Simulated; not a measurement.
Planning a GW calculation on Ta3N5 (Cmcm).

It takes space group Cmcm (No. 63, orthorhombic). The conventional cell has a = 3.886 Å, b = 10.212 Å, c = 10.262 Å, α = 90.00°, β = 90.00°, γ = 90.00°. Ta has 6 N at 2.04 to 2.14 Å nearest. Ta has 6 N at 1.96 to 2.24 Å nearest. Nearest to N lie 4 Ta at 2.06 to 2.22 Å. Nearest to N lie 3 Ta at 1.96 to 2.04 Å. N has 4 Ta at 2.03 to 2.24 Å nearest. Farther neighbours and most contacts between anions are not listed.

```xyz
16
Lattice="1.9431 -5.1059 0.0000 1.9431 5.1059 0.0000 0.0000 0.0000 10.2624" Properties=species:S:1:pos:R:3 pbc="T T T"
Ta    1.9431   -3.0932    2.5656
Ta    1.9431    3.0932    7.6968
Ta    1.9431   -3.7319    5.7373
Ta    1.9431    3.7319    0.6061
Ta    1.9431    3.7319    4.5251
Ta    1.9431   -3.7319    9.6563
N     1.9431    2.6879    2.5656
N     1.9431   -2.6879    7.6968
N     1.9431   -4.6258    1.2263
N     1.9431    4.6258    6.3575
N     1.9431    4.6258    9.0361
N     1.9431   -4.6258    3.9049
N     1.9431   -1.9543    0.7572
N     1.9431    1.9543    5.8884
N     1.9431    1.9543    9.5052
N     1.9431   -1.9543    4.3740
```

The cell and positions come from the Crystallography Open Database and are kept as given unless a step says otherwise. Spin-orbit coupling is left out unless a run names it. PAW set soft_2, made with PBE.

Runs so far (start r2SCAN, default PAW files, 4×4×2 mesh). Times are wall times on 1 × NVIDIA H100 80GB HBM3 (shared by 6 runs) with 3 threads of AMD EPYC 7R13 (Zen 3), shared host, good to a factor of about two.

| bands summed | cutoff (eV) | gap on the mesh (eV) | time |
| --- | --- | --- | --- |
| 232 | 51 | 1.729 | 39 s |
| 540 | 102 | 1.814 | 79 s |

Question: What should the next rung give, with 1088 bands and screening to 170 eV, and where is the limit?

The error falls about as one over the bands when the cutoff rises with them. A line through the two highest rungs given predicts 1.846 eV; the run gave 1.949 eV, a miss of 0.103 eV, so the law fails here: the steps don't follow it yet. The two highest rungs put the limit near 2.082 eV, the pair below near 1.878 eV; neither can be trusted until a further rung is run.

Gaps are over the mesh's points; an edge off the mesh would be missed. Limits: not at the basis limit; no spin-orbit coupling.

[Paths, hosts, dates, memory and timing lines, banners, echoed tables and standing remarks are left out of the program output.]

[Logs are printed without paths, hosts, clocks, repeated set-up lines and the standing remarks that a program may print on its own settings, such as how far it seeks lower states.]

[Runs of the session that timed out or met a known fault of the program may be left out.]

[Cells called generated may have been cut or substituted from an entry of the Crystallography Open Database or the Materials Project.]

[Hosts, paths, dates, database ids (printed as entryN), source tags and the programs' standing remarks are cut or masked in the printed files.]
